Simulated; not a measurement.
## H_i (bond centre, by S) (+1) in a 48-atom cell of Cs2S (Pnma)

Wanted: the geometry of H_i (bond centre, by S) at charge +1 in Cs2S (Pnma), and the states that it brings. We take a cell of 48 host atoms with 1 H put in.

Calculated with an electronic-structure code; plane-wave PAW DFT, LDA; relaxation and single points of a defect supercell at fixed charge in a uniform background.

## (1) Starting point

The cell holds 49 atoms: 32 Cs, 16 S and 1 H. Cell: a = 14.036 Å, b = 14.036 Å, c = 14.036 Å, α = 108.1°, β = 136.6°, γ = 87.9°. It derives from Cs2S (space group Pnma). Nearest the centre at fractional (0.257, 0.485, 0.478): H49 at 0.00 Å, S38 at 1.29 Å, Cs21 at 2.00 Å, Cs1 at 3.29 Å, Cs3 at 3.29 Å, Cs10 at 3.51 Å, Cs12 at 3.51 Å, Cs30 at 3.99 Å. The cell carries charge +1.

Known beforehand: the electronic dielectric constant, (4.33, 4.30, 4.49), and the static one, (10.42, 9.76, 9.45), computed on the host (DFPT, PBEsol, on the LDA cell), and a cell off the functional's own equilibrium shifts the ionic part.

The cell's shortest repeat is 10.4 Å.

## (2) Geometry, LDA

Each atom starts 0.05 Å or so off its site in a random direction: a symmetric start keeps its symmetry, and would miss off-centre moves and Jahn–Teller distortions. Forces are taken at the zone centre alone. The cell holds 1 electron fewer than the neutral one, with a uniform background that keeps it neutral on the whole.

qp1.relax_smeared/input.yaml

```yaml
crystal:
  lattice:
    - [-8.24282101, 5.18628887, 10.1080325]
    - [8.24282101, -5.18628887, 10.1080325]
    - [8.24282101, 5.18628887, -10.1080325]
  atoms:
    - { symbol: Cs, position: [0.03741268, 0.39768655, 0.11027387] }
    - { symbol: Cs, position: [0.03741268, 0.89768655, 0.61027387] }
    - { symbol: Cs, position: [0.53741268, 0.39768655, 0.61027387] }
    - { symbol: Cs, position: [0.53741268, 0.89768655, 0.11027387] }
    - { symbol: Cs, position: [0.46258732, 0.10231345, 0.88972613] }
    - { symbol: Cs, position: [0.46258732, 0.60231345, 0.38972613] }
    - { symbol: Cs, position: [0.96258732, 0.10231345, 0.38972613] }
    - { symbol: Cs, position: [0.96258732, 0.60231345, 0.88972613] }
    - { symbol: Cs, position: [0.46258732, 0.07286119, 0.36027387] }
    - { symbol: Cs, position: [0.46258732, 0.57286119, 0.86027387] }
    - { symbol: Cs, position: [0.96258732, 0.07286119, 0.86027387] }
    - { symbol: Cs, position: [0.96258732, 0.57286119, 0.36027387] }
    - { symbol: Cs, position: [0.03741268, 0.42713881, 0.63972613] }
    - { symbol: Cs, position: [0.03741268, 0.92713881, 0.13972613] }
    - { symbol: Cs, position: [0.53741268, 0.42713881, 0.13972613] }
    - { symbol: Cs, position: [0.53741268, 0.92713881, 0.63972613] }
    - { symbol: Cs, position: [0.33883945, 0.14064718, 0.55180772] }
    - { symbol: Cs, position: [0.33883945, 0.64064718, 0.05180772] }
    - { symbol: Cs, position: [0.83883945, 0.14064718, 0.05180772] }
    - { symbol: Cs, position: [0.83883945, 0.64064718, 0.55180772] }
    - { symbol: Cs, position: [0.16116055, 0.35935282, 0.44819228] }
    - { symbol: Cs, position: [0.16116055, 0.85935282, 0.94819228] }
    - { symbol: Cs, position: [0.66116055, 0.35935282, 0.94819228] }
    - { symbol: Cs, position: [0.66116055, 0.85935282, 0.44819228] }
    - { symbol: Cs, position: [0.16116055, 0.21296827, 0.80180772] }
    - { symbol: Cs, position: [0.16116055, 0.71296827, 0.30180772] }
    - { symbol: Cs, position: [0.66116055, 0.21296827, 0.30180772] }
    - { symbol: Cs, position: [0.66116055, 0.71296827, 0.80180772] }
    - { symbol: Cs, position: [0.33883945, 0.28703173, 0.19819228] }
    - { symbol: Cs, position: [0.33883945, 0.78703173, 0.69819228] }
    - { symbol: Cs, position: [0.83883945, 0.28703173, 0.69819228] }
    - { symbol: Cs, position: [0.83883945, 0.78703173, 0.19819228] }
    - { symbol: S, position: [0.18119602, 0.43514067, 0.00394465] }
    - { symbol: S, position: [0.18119602, 0.93514067, 0.50394465] }
    - { symbol: S, position: [0.68119602, 0.43514067, 0.50394465] }
    - { symbol: S, position: [0.68119602, 0.93514067, 0.00394465] }
    - { symbol: S, position: [0.31880398, 0.06485933, 0.99605535] }
    - { symbol: S, position: [0.31880398, 0.56485933, 0.49605535] }
    - { symbol: S, position: [0.81880398, 0.06485933, 0.49605535] }
    - { symbol: S, position: [0.81880398, 0.56485933, 0.99605535] }
    - { symbol: S, position: [0.31880398, 0.32274862, 0.75394465] }
    - { symbol: S, position: [0.31880398, 0.82274862, 0.25394465] }
    - { symbol: S, position: [0.81880398, 0.32274862, 0.25394465] }
    - { symbol: S, position: [0.81880398, 0.82274862, 0.75394465] }
    - { symbol: S, position: [0.18119602, 0.17725138, 0.24605535] }
    - { symbol: S, position: [0.18119602, 0.67725138, 0.74605535] }
    - { symbol: S, position: [0.68119602, 0.17725138, 0.74605535] }
    - { symbol: S, position: [0.68119602, 0.67725138, 0.24605535] }
  supercell: [1, 1, 1]
  defects:
    - { interstitial: { symbol: H, position: [0.256961, 0.48465, 0.477689] } }
total_charge: 1
basis:
  ecutwfc: 420
  xc_grid: 2
hamiltonian:
  xc: lda
kpoints:
  mp_grid: { grid: [1, 1, 1] }
scf:
  occupations: { method: fermi_dirac, width: 0.01 }
  max_iter: 80
output:
  forces: true
  charged_corrections: { epsilon: [4.33, 4.3, 4.49], static_epsilon: [10.42, 9.76, 9.45] }
relax:
  f_tol: 0.01
  max_steps: 80
  random_displacement: { amplitude: 0.05, seed: 7 }
checkpoint:
  write: "../qp1.relax_smeared.run"
  compress: false
  write_wavefunctions: true
  write_every: 100000
```

On the command line:

```sh
dft run input.yaml --threads 4 --pin off --max-ram 7536MiB --backend cpu --events-out ev --progress --plain --runs-dir out
```

Numbers of over 12 decimals in the logs are rounded to 6 here.

The program printed:

```text
[... repeated set-up lines and file paths are left out, and long positions are rounded to six places ...]
Engine: dft, x86_64-unknown-linux-gnu
Pseudopotentials: kind: paw
Pseudopotential: Cs, paw, valence charge 9, recommended cutoff 420 eV (normal), Cs.paw
Pseudopotential: S, paw, valence charge 6, recommended cutoff 420 eV (normal), S.paw
Pseudopotential: H, paw, valence charge 1, recommended cutoff 420 eV (normal), H.paw
Functional definition: SPW92
  exchange = slater_x
  correlation = pw_c
Crystal: 49 atoms, lattice volume = 1728.459 Å³
Basis set: ecut = 420 eV, 33831 PW (Γ), exchange–correlation on 192×192×192 points (8 copies of the dense FFT grid, shifted against one another)
Bands: 241, of which v1, the nominal top of the filled ones, is band 192 counted from 1 (191 counted from 0)
Symmetry: 1 space group operations
k-points: 1
Non-local potential: Cs, projectors of the file, l = 0: 3, l = 1: 2, l = 2: 2, l = 3: 2
Non-local potential: S, projectors of the file, l = 0: 2, l = 1: 2, l = 2: 2
Non-local potential: H, projectors of the file, l = 0: 2, l = 1: 1
PAW form: soft (Blöchl's): semilocal exchange-correlation on the pseudo side does not see the compensation charge
PAW frozen core: Cs, regenerated for the run's functional, and the local potential with it (the file was generated under x = pbe(κ = 0.804, μ = 0.219515), c = pbe(β = 0.066725))
PAW frozen core: S, regenerated for the run's functional, and the local potential with it (the file was generated under x = pbe(κ = 0.804, μ = 0.219515), c = pbe(β = 0.066725))
PAW one-centre angular grid: Cs, 194 points (default); XC on 64 Gauss nodes
PAW one-centre angular grid: S, 110 points (default); XC on 64 Gauss nodes
PAW one-centre angular grid: H, 110 points (default); XC on 64 Gauss nodes
Initial density: superposition of atomic densities (neutral atoms scaled as one to the charged cell's electrons: chi_scale 0, normalization atom), corrected by the library's trained network
Initial wavefunctions: pseudopotential atomic-orbital guess
Functional: x = slater, c = lda
SCF iter   1: F=—  HF=-190143.801075 eV  |F-HF|=—  |Δ(HF+E_count)|=         —  Δρ=4.51e-3  dr2=4.98e-1  ethr=1.77e-3  ⟨swp⟩=12.0  Hψ=1493  notcnv=0
preconditioner: auto → Resta (q_TF=auto, 2.123 Å⁻¹)  ε∞=3.7  [insulator: Δε(μ)=1.990 eV  Ē_g=9.801 eV  σ=0.010 eV  W_gap=1.00  n_scr=284 (ndim 8)  ℏωp=16.0 eV  f_vac=0.000  D(μ)=0.00/eV (n_scr^D=0)  ε∞_Penn≈3.7]
SCF iter   2: F=—  HF=-190143.660238 eV  |F-HF|=—  |Δ(HF+E_count)|=   1.41e-1  Δρ=2.29e-3  dr2=1.01e-1  ethr=1.30e-4  ⟨swp⟩=2.0  Hψ=475  notcnv=0  defer=44
SCF iter   3: F=—  HF=-190143.629187 eV  |F-HF|=—  |Δ(HF+E_count)|=   3.11e-2  Δρ=4.82e-4  dr2=4.42e-3  ethr=2.63e-5  ⟨swp⟩=3.0  Hψ=393  notcnv=0  defer=44
SCF iter   4: F=—  HF=-190143.628583 eV  |F-HF|=—  |Δ(HF+E_count)|=   6.05e-4  Δρ=1.53e-4  dr2=1.13e-3  ethr=1.15e-6  ⟨swp⟩=2.0  Hψ=362  notcnv=0  defer=44
SCF iter   5: F=—  HF=-190143.628287 eV  |F-HF|=—  |Δ(HF+E_count)|=   2.95e-4  Δρ=4.39e-5  dr2=4.76e-5  ethr=2.93e-7  ⟨swp⟩=2.0  Hψ=348  notcnv=0  defer=44
SCF iter   6: F=—  HF=-190143.628295 eV  |F-HF|=—  |Δ(HF+E_count)|=   7.92e-6  Δρ=1.44e-5  dr2=6.05e-6  ethr=1.24e-8  ⟨swp⟩=2.0  Hψ=433  notcnv=0  defer=44
SCF iter   7: F=-190143.628295 eV  HF=-190143.628295 eV  |F-HF|=2.24e-7  |Δ(HF+E_count)|=   1.45e-7  Δρ=4.26e-6  dr2=5.63e-7  ethr=6.51e-10  ⟨swp⟩=4.0  Hψ=789  notcnv=0
SCF 1 converged in 7 iterations: F = -190143.628295 eV  dr2 = 5.63e-7
  greatest PAW one-centre occupation: 0.930 electrons in one spin orbital (limit 2), on the Cs atom at site 20 (counted from 0), in its partial waves of l = 0
relax step   1: F+E_penalty+E_count = -190143.62829468 eV  Δ(F+E_penalty+E_count) = +0.000e0 eV  max|allowed force component| = 1.706e0 eV/Å  Δτ_max = 0.0000 Å  (7 SCF iters, dr2 threshold 2.50e-6 eV, accepted)
[... the SCF cycles and remarks between the steps are left out from here to the last step ...]
relax step   2: F+E_penalty+E_count = -190144.09713470 eV  Δ(F+E_penalty+E_count) = -4.688e-1 eV  max|allowed force component| = 5.536e-1 eV/Å  Δτ_max = 0.1947 Å  (5 SCF iters, dr2 threshold 1.00e-4 eV, accepted)
relax step   3: F+E_penalty+E_count = -190144.22666575 eV  Δ(F+E_penalty+E_count) = -1.295e-1 eV  max|allowed force component| = 1.660e-1 eV/Å  Δτ_max = 0.0805 Å  (5 SCF iters, dr2 threshold 1.92e-5 eV, accepted)
relax step   4: F+E_penalty+E_count = -190144.26898320 eV  Δ(F+E_penalty+E_count) = -4.232e-2 eV  max|allowed force component| = 2.188e-1 eV/Å  Δτ_max = 0.2000 Å  (6 SCF iters, dr2 threshold 2.48e-6 eV, accepted)
relax step   5: F+E_penalty+E_count = -190144.30842298 eV  Δ(F+E_penalty+E_count) = -3.944e-2 eV  max|allowed force component| = 3.958e-1 eV/Å  Δτ_max = 0.2000 Å  (6 SCF iters, dr2 threshold 4.30e-6 eV, accepted)
relax step   6: F+E_penalty+E_count = -190144.34088095 eV  Δ(F+E_penalty+E_count) = -3.246e-2 eV  max|allowed force component| = 7.697e-1 eV/Å  Δτ_max = 0.1900 Å  (4 SCF iters, dr2 threshold 1.00e-4 eV, accepted)
relax step   7: F+E_penalty+E_count = -190144.38957336 eV  Δ(F+E_penalty+E_count) = -4.869e-2 eV  max|allowed force component| = 5.329e-1 eV/Å  Δτ_max = 0.2000 Å  (4 SCF iters, dr2 threshold 1.00e-4 eV, accepted)
relax step   8: F+E_penalty+E_count = -190144.43779467 eV  Δ(F+E_penalty+E_count) = -4.822e-2 eV  max|allowed force component| = 4.061e-1 eV/Å  Δτ_max = 0.1944 Å  (4 SCF iters, dr2 threshold 1.00e-4 eV, accepted)
relax step   9: F+E_penalty+E_count = -190144.47474356 eV  Δ(F+E_penalty+E_count) = -3.695e-2 eV  max|allowed force component| = 3.602e-1 eV/Å  Δτ_max = 0.2000 Å  (4 SCF iters, dr2 threshold 7.91e-5 eV, accepted)
relax step  10: F+E_penalty+E_count = -190144.51077567 eV  Δ(F+E_penalty+E_count) = -3.603e-2 eV  max|allowed force component| = 4.796e-1 eV/Å  Δτ_max = 0.1949 Å  (4 SCF iters, dr2 threshold 7.53e-5 eV, accepted)
relax step  11: F+E_penalty+E_count = -190144.52567501 eV  Δ(F+E_penalty+E_count) = -1.490e-2 eV  max|allowed force component| = 2.586e-1 eV/Å  Δτ_max = 0.0826 Å  (4 SCF iters, dr2 threshold 1.00e-4 eV, accepted)
relax step  12: F+E_penalty+E_count = -190144.53492240 eV  Δ(F+E_penalty+E_count) = -9.247e-3 eV  max|allowed force component| = 3.908e-2 eV/Å  Δτ_max = 0.1691 Å  (5 SCF iters, dr2 threshold 1.94e-5 eV, accepted)
relax step  13: F+E_penalty+E_count = -190144.52480696 eV  Δ(F+E_penalty+E_count) = +1.012e-2 eV  max|allowed force component| = 6.356e-2 eV/Å  Δτ_max = 0.0500 Å  (7 SCF iters, rejected (line search))
relax step  14: F+E_penalty+E_count = -190144.53766987 eV  Δ(F+E_penalty+E_count) = -2.747e-3 eV  max|allowed force component| = 1.509e-2 eV/Å  Δτ_max = 0.0244 Å  (6 SCF iters, accepted)
SCF iter   1: F=—  HF=-190144.537916 eV  |F-HF|=—  |Δ(HF+E_count)|=         —  Δρ=1.31e-4  dr2=2.42e-4  ethr=5.26e-7  ⟨swp⟩=6.0  Hψ=760  notcnv=0  defer=45
SCF iter   2: F=—  HF=-190144.537857 eV  |F-HF|=—  |Δ(HF+E_count)|=   5.92e-5  Δρ=6.57e-5  dr2=4.65e-5  ethr=6.31e-8  ⟨swp⟩=2.0  Hψ=393  notcnv=0  defer=45
SCF iter   3: F=—  HF=-190144.537777 eV  |F-HF|=—  |Δ(HF+E_count)|=   7.96e-5  Δρ=1.16e-5  dr2=2.69e-6  ethr=1.21e-8  ⟨swp⟩=3.0  Hψ=344  notcnv=0  defer=45
SCF iter   4: F=—  HF=-190144.537777 eV  |F-HF|=—  |Δ(HF+E_count)|=   3.72e-7  Δρ=2.98e-6  dr2=2.83e-7  ethr=7.01e-10  ⟨swp⟩=2.0  Hψ=356  notcnv=0  defer=45
SCF iter   5: F=-190144.537777 eV  HF=-190144.537777 eV  |F-HF|=6.29e-9  |Δ(HF+E_count)|=   2.81e-8  Δρ=9.31e-7  dr2=2.43e-8  ethr=2.60e-11  ⟨swp⟩=4.0  Hψ=789  notcnv=0
SCF 15 converged in 5 iterations: F = -190144.537777 eV  dr2 = 2.43e-8
relax step  15: F+E_penalty+E_count = -190144.53777661 eV  Δ(F+E_penalty+E_count) = -1.067e-4 eV  max|allowed force component| = 4.365e-3 eV/Å  Δτ_max = 0.0071 Å  (5 SCF iters, accepted)
NSCF: frozen V_eff on 1 k-points
the band table was solved once a step of the walk had ended and its energy, with any forces and stress, was formed, with the checks that follow a solve (1107 applications of the Hamiltonian). They found nothing against the state; [...]
SCF converged after 5 iterations
Free energy (F): -190144.537777 eV
Harris-Foulkes:  -190144.537777 eV  (|F-HF|=6.29e-9)
Internal energy: -190144.537777 eV  (E = F + TS)
E sigma→0 (E₀):  -190144.537777 eV
Fermi energy:    6.819093 eV
--- Per-component energies (eV) ---
  E_band       = -1087.237216
  E_kinetic    = 6329.511304
  E_local      = -8018.079312  (includes V_loc(G=0)·N_el)
  E_nonlocal   = 1515.470723
  E_hartree    = 2713.996860
  E_xc         = -7112.705393
  E_vxc        = -5512.095585  (∫ρ·V_xc dr)
  E_paw        = -165994.482782  (= ΣΔE_a)
  E_vpaw       = -830.036824  (= ΣTr[D̂ρ^β])
  E_aug_tail   = -0.001143  (compensation charges beyond the density's cutoff)
  E_ewald      = -19589.356994
  E_core_change = 11.108961  (= ΣΔE_core)
  E_smearing   = -0.000000  (= −TS)
  E_closure    = 0.000000  (closes the sum)
  E_deformation_potential = 13.676452  (in the stress; not in F)
  Σ components = -190144.537777   (vs F -190144.537777, Δ=0.00e0)
--- Forces (eV/Å), atoms counted from 1 ---
  atom   1  Cs     0.00035568    -0.00086887     0.00089630
  atom   2  Cs    -0.00046909     0.00043645     0.00018081
  atom   3  Cs     0.00081227    -0.00092976     0.00106829
  [... 6 atoms left out ...]
  atom  10  Cs    -0.00046810    -0.00152985     0.00025270
  [... 1 atom left out ...]
  atom  12  Cs    -0.00025855     0.00057768     0.00007367
  [... 8 atoms left out ...]
  atom  21  Cs    -0.00032729    -0.00000247    -0.00032367
  [... 4 atoms left out ...]
  atom  26  Cs    -0.00027536    -0.00013594    -0.00195089
  [... 3 atoms left out ...]
  atom  30  Cs    -0.00004683     0.00012405    -0.00165913
  [... 7 atoms left out ...]
  atom  38  S     -0.00065492     0.00024401    -0.00368804
  [... 6 atoms left out ...]
  atom  45  S      0.00091240    -0.00015209    -0.00225023
  [... 3 atoms left out ...]
  atom  49  H      0.00230069     0.00015615     0.00326858
  max |Σ_I F_I| component: 6.65e-6 eV/Å
--- Charged-cell corrections in eV (Makov–Payne, q = +1.000 e, ε = [10.420, 9.760, 9.450]) ---
  F (periodic)     = -190144.537777  (uncorrected; the corrections below are reported, never added to it)
  E_corr1          = +0.170875  (monopole, q²α_M/2ε̄L, of the cell on which ε is isotropic)
  F Makov-Payne    = -190144.366902  (F + E_corr1; no measured alignment; for a localised charge, not one spread in a band: unchecked)
  no potential alignment in this run, which stands beside a crystal: run the host's input off dft write-host-input, and read the two finished runs by dft place-levels (neither reads a slab, a wire or a sheet, whose cell leaves a vacuum)
--- Band table (eV) ---
  k-point 0: bands = ["-15.8111", "-15.7461", "-15.6957", "-15.6801", [... 233 left out ...] "10.1678", "10.2018", "10.2284", "10.2307"]
--- Relaxed structure (15 steps of the walk, 14 accepted, 0 SCFs on fresh bases) ---
  F+E_penalty+E_count = -190144.53777661 eV   max|allowed force component| = 4.365e-3 eV/Å
  atoms:
    - { symbol: Cs, position: [0.011357, 0.389088, 0.083091] }
    - { symbol: Cs, position: [0.038766, 0.900451, 0.613244] }
    - { symbol: Cs, position: [0.554783, 0.389071, 0.626481] }
    [... 6 atoms left out ...]
    - { symbol: Cs, position: [0.468434, 0.572444, 0.875115] }
    [... 1 atom left out ...]
    - { symbol: Cs, position: [0.946133, 0.572401, 0.352831] }
    [... 8 atoms left out ...]
    - { symbol: Cs, position: [0.152282, 0.362337, 0.458810] }
    [... 4 atoms left out ...]
    - { symbol: Cs, position: [0.157972, 0.715542, 0.296720] }
    [... 3 atoms left out ...]
    - { symbol: Cs, position: [0.338229, 0.781772, 0.692266] }
    [... 7 atoms left out ...]
    - { symbol: S, position: [0.315789, 0.556941, 0.489722] }
    [... 6 atoms left out ...]
    - { symbol: S, position: [0.185303, 0.198177, 0.261550] }
    [... 3 atoms left out ...]
    - { symbol: H, position: [0.295298, 0.457485, 0.410911] }
```

Wall time 91 s (4 threads of Intel Xeon Platinum 8375C at 2.90GHz (Ice Lake), shared host); peak memory 1.7 GiB; 5.3 min of CPU time.

Relaxation path:

```csv
step,energy less that of the first step (eV),largest force component (eV/Å)
1,0.0000,1.7065
2,-0.4688,0.5536
3,-0.5984,0.1660
4,-0.6407,0.2188
5,-0.6801,0.3958
6,-0.7126,0.7697
7,-0.7613,0.5329
8,-0.8095,0.4061
9,-0.8464,0.3602
10,-0.8825,0.4796
11,-0.8974,0.2586
12,-0.9066,0.0391
13,-0.8965,0.0636
14,-0.9094,0.0151
15,-0.9095,0.0044
```

Relaxation step 13 was tried and not accepted.

The atoms that moved most (Å, from the sites as typed, ahead of the random displacement, the mean shift of all atoms taken out):

```csv
atom,dx,dy,dz,length
H49,-1.094,0.000,0.791,1.350
S45,0.262,0.000,0.099,0.280
Cs3,-0.085,0.226,-0.072,0.252
Cs1,-0.084,-0.225,-0.073,0.251
Cs21,0.181,0.000,-0.164,0.244
Cs10,0.067,0.116,-0.092,0.163
Cs12,0.066,-0.115,-0.093,0.162
Cs6,-0.047,-0.001,0.132,0.140
```

The largest force component ends at 0.0044 eV/Å, within the tolerance of 0.01 eV/Å. The energy fell by 0.91 eV, counted from the randomly displaced start.

Neighbours of H49 at the end:

```csv
atom,distance (Å)
S38,1.365
Cs1,2.976
Cs3,2.977
Cs21,2.997
S45,3.317
Cs6,3.521
Cs29,3.579
Cs28,4.241
Cs26,4.242
```

(Continued in part 2 of 2.)

[Logs are printed without paths, hosts, clocks, repeated set-up lines and the standing remarks that a program may print on its own settings, such as how far it seeks lower states.]

[Hosts, paths, dates, database ids (printed as entryN), source tags and the programs' standing remarks are cut or masked in the printed files.]

[A defect's name tells the site on which it was built; relaxed atoms can leave that site.]

[For some hosts the program warned that the k-mesh of the response run may be too coarse for force constants and the static dielectric constant; such warnings are not shown here.]
